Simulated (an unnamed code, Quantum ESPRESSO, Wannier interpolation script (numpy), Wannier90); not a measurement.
# Do two codes agree on the Hall response of ZrNb?, part 2 of 2

The same cell of ZrNb goes through two programs. Which numbers are robust?

unnamed code, and Quantum ESPRESSO with Wannier90; PBE, plane waves, spinors with spin–orbit coupling; Wannier interpolation.

So far. Step 4 (Sums over the zone): On the meshes from coarse to fine the spin Hall component z:xy at 300 K reads 10, -40 and -32 (hbar/e) S/cm. The last step changes it by about 24 %, so the sum is not converged. Step 5 (The state with spin–orbit coupling, Quantum ESPRESSO): The run, held to time reversal, converged; its Fermi energy lies at 15.76 eV on this program's zero.

## Step 9: Berry-phase sums

Level of this step: Wannier interpolation of PBE plane-wave DFT on spinors with spin-orbit coupling, PseudoDojo norm-conserving fully relativistic potentials; rigid bands, intrinsic parts (Wannier interpolation script (numpy)).

The same sums are made on Wannier90's model.

A script takes Wannier90's subspace and gauge as they are, with no iterations of its own, and reads the exact spin matrices. Pairs of states closer than 0.02 eV are damped in the spin and orbital sums (the key broadening serves the optics alone). Meshes are rounded to multiples of the Wannier mesh, and the results are averaged over the point group, which imposes its zeros and equalities. 

Input file berry.in:

```
seed = w
model = wannier90
reduce_mesh = true
fermi_energy = 15.76287
temperature = 300
threads = 2
electrons = 9
meshes = 15 15 9  35 35 21  55 55 33
outer_window = 10.0 51.75
frozen_window = 10.0 18.76
broadening = 0.1
```

Command:

```console
python berry.py berry.in
```

Output:

```text
Wannier interpolation of Berry-phase quantities

 bands 74, functions 36, k-points 75 (5 5 3), neighbours 8
 states in the outer window: 68 to 72; frozen: 10 to 18
 subspace: Omega_I = 37.8768 A^2 [...]; least singular value of the projections 3.15e-02; [...]; share on the trial orbitals 0.9524
 total spread 64.6377 A^2
   n      centre (A)                     spread (A^2)
   1    1.7202    0.0000    2.4347     2.4759
   2    1.7202    0.0000    2.4347     2.4759
   3    1.7202    0.0000    2.4347     2.5732
   4    1.7202    0.0000    2.4347     2.5732
   5    1.7202    0.0000    2.4347     2.5775
   6    1.7202    0.0000    2.4347     2.5775
[...]
sums are averaged over 16 operations of the point group (8 with time reversal)
 Fermi level of the model for 9 electrons at 300 K: 15.8066 eV (+44 meV from the typed one)
 model ready after 5 s

 anomalous Hall conductivity at the Fermi level (S/cm)
   mesh            T = 0: yz          zx          xy    |  T: yz          zx          xy       seconds   points summed
   15   15    9          0.0         0.0         0.0  |         0.0         0.0         0.0       2.7      2025
   35   35   21          0.0         0.0         0.0  |         0.0         0.0         0.0       6.0      4800
   55   55   33          0.0         0.0         0.0  |         0.0         0.0         0.0      19.9     16200
 mesh 15 15 9: spin Hall z:xy x:yz y:zx      63.7    -214.6     111.2; orbital    3584.6    2944.8    3931.2; Nernst   0.000   0.000   0.000
 mesh 35 35 21: spin Hall z:xy x:yz y:zx      -8.3    -176.4     -41.3; orbital    3485.5    3421.5    3865.1; Nernst   0.000   0.000   0.000
 mesh 55 55 33: spin Hall z:xy x:yz y:zx     -33.3    -176.7      -1.5; orbital    3446.4    3177.9    3849.5; Nernst   0.000   0.000   0.000
 largest part removed by the averaging on the shifted mesh 15 15 9 (noise of model and mesh): ahc 0, shc 280, ohc 621

 at the Fermi level, T = 300 K: states below 9.002, density of states 3.941 /eV a cell
[...]
plasma energies xx yy zz (eV):    7.658    7.404    7.444
[...]
spin Hall conductivity ((hbar/e) S/cm); rows current, columns field
   x         0.0        0.0        0.0
             0.0        0.0     -176.7
             0.0      191.2        0.0
   y         0.0        0.0       14.8
             0.0        0.0        0.0
            -1.5        0.0        0.0
   z         0.0      -33.3        0.0
            27.4        0.0        0.0
             0.0        0.0        0.0
 orbital (atom-centred) Hall conductivity ((hbar/e) S/cm); rows current, columns field
   x         0.0        0.0        0.0
             0.0        0.0     3177.9
             0.0    -3249.2        0.0
   y         0.0        0.0    -3154.9
             0.0        0.0        0.0
          3849.5        0.0        0.0
   z         0.0     3446.4        0.0
         -4073.1        0.0        0.0
             0.0        0.0        0.0
[...]
done after 33 s
```

It took 34 s on 2 threads of Arm Neoverse V2, shared host; peak memory 0.4 GiB; 65 s of CPU time.

Counting electrons on the dense mesh moves the Fermi energy by +44 meV from the typed one; the mesh and smearing of the self-consistent run and the miss of the model all enter. All sums of the script use the moved value.

The model follows the run's bands within 1.5 eV of the Fermi energy to 29 meV r.m.s. and 104 meV at worst, inside the 50 and 400 meV that were set as limits.

On the meshes from coarse to fine the spin Hall component z:xy at 300 K reads 64, -8 and -33 (hbar/e) S/cm. The last step changes it by about 75 %, so the sum is not converged.

## Step 10: Side by side

Potentials: norm-conserving in the unnamed code, norm-conserving in Quantum ESPRESSO (the same PseudoDojo files). Cutoffs 890 and 952.4 eV, self-consistent meshes 7×7×5 and 7×7×5, smearing 0.05 and 0.05 eV.

| quantity | unnamed code | Quantum ESPRESSO |
| --- | --- | --- |
| spin Hall conductivity ((hbar/e) S/cm) | -32 | -33 |
| miss along the path near the Fermi energy, r.m.s. (eV) | 0.02763 | 0.0289 |

The runs together, line y:zx. Table of spin Hall conductivity, y:zx by shift of the Fermi energy, zero at the neutral filling; values in (hbar/e) S/cm:

| shift of the Fermi energy (eV) | unnamed code | Quantum ESPRESSO |
| --- | --- | --- |
| -1.50 | 263 | 224 |
| -1.40 | 255 | 262 |
| -1.30 | 254 | 266 |
| -1.20 | 418 | 404 |
| -1.10 | 412 | 453 |
| -1.00 | 198 | 208 |
| -0.90 | 111 | 54.8 |
| -0.80 | 1.4 | -104 |
| -0.65 | -232 | -333 |
| -0.55 | -312 | -403 |
| -0.45 | -352 | -367 |
| -0.35 | -380 | -318 |
| -0.25 | -594 | -521 |
| -0.15 | -366 | -373 |
| -0.05 | -52.4 | -69.7 |
| 0.00 | 4.3 | -1.5 |
| 0.05 | 56.4 | 88.3 |
| 0.15 | 53.3 | 98 |
| 0.25 | 14.5 | 13.4 |
| 0.35 | -35.1 | -38.6 |
| 0.45 | -60.8 | -78.6 |
| 0.55 | -104 | -132 |
| 0.65 | -231 | -264 |
| 0.80 | -428 | -421 |
| 0.90 | -488 | -480 |
| 1.00 | -414 | -427 |
| 1.10 | -312 | -325 |
| 1.20 | -234 | -224 |
| 1.30 | -191 | -189 |
| 1.40 | -178 | -169 |
| 1.50 | -173 | -148 |

## Step 11: What came out

- spin Hall conductivity, the unnamed code: -32 (hbar/e) S/cm
- spin Hall conductivity, Quantum ESPRESSO: -33 (hbar/e) S/cm

At the Fermi energy the spin Hall values are small in both programs, -32 and -33. In doubt for the unnamed code: the spin Hall value (not converged in the mesh; on the coarsest mesh the averaging over the point group removed a part that isn't small against it). In doubt for Quantum ESPRESSO: the spin Hall value (not converged in the mesh; on the coarsest mesh the averaging over the point group removed a part that isn't small against it). Over the scan the two curves (y:zx) lie furthest apart at a shift of -0.60 eV (-270 against -400), which is 21 % of the larger curve's peak. Both models are summed by one script on like meshes, so this tests the states and the Wannier functions, not the sum. The spin operators differ too: projected for the unnamed code, exact for Quantum ESPRESSO. postw90, at 0 K, on coarse meshes and at the typed Fermi energy (-44 meV from the one used above), gives a spin Hall component z:xy of -3.7 on 15×15×9; sums at 0 K on such meshes scatter, so these are rough checks. The orbital Hall values in the logs, 3284 and 3446, rest on different operators (the key l_leaves_out is set in one alone) and can't be compared. Only the intrinsic part is computed; wherever there are carriers, scattering adds side-jump and skew parts of either sign. The cell comes from a database of computed structures and need not be a phase that has been made.

[Logs and program files are shortened in this print: banners, set-up blocks, solver, clock and traceback lines can be left out without a mark of their own.]

[Logs are printed without paths, hosts, clocks, repeated set-up lines and the standing remarks that a program may print on its own settings, such as how far it seeks lower states.]

[Hosts, paths, dates, database ids (printed as entryN), source tags and the programs' standing remarks are cut or masked in the printed files.]

[Where a cell is said to come from a database of computed structures, the database is the Materials Project.]

[Lattice constants of own cells that a recipe calls measured were typed without a cited source.]

[This study's Quantum ESPRESSO runs used version 7.5.]
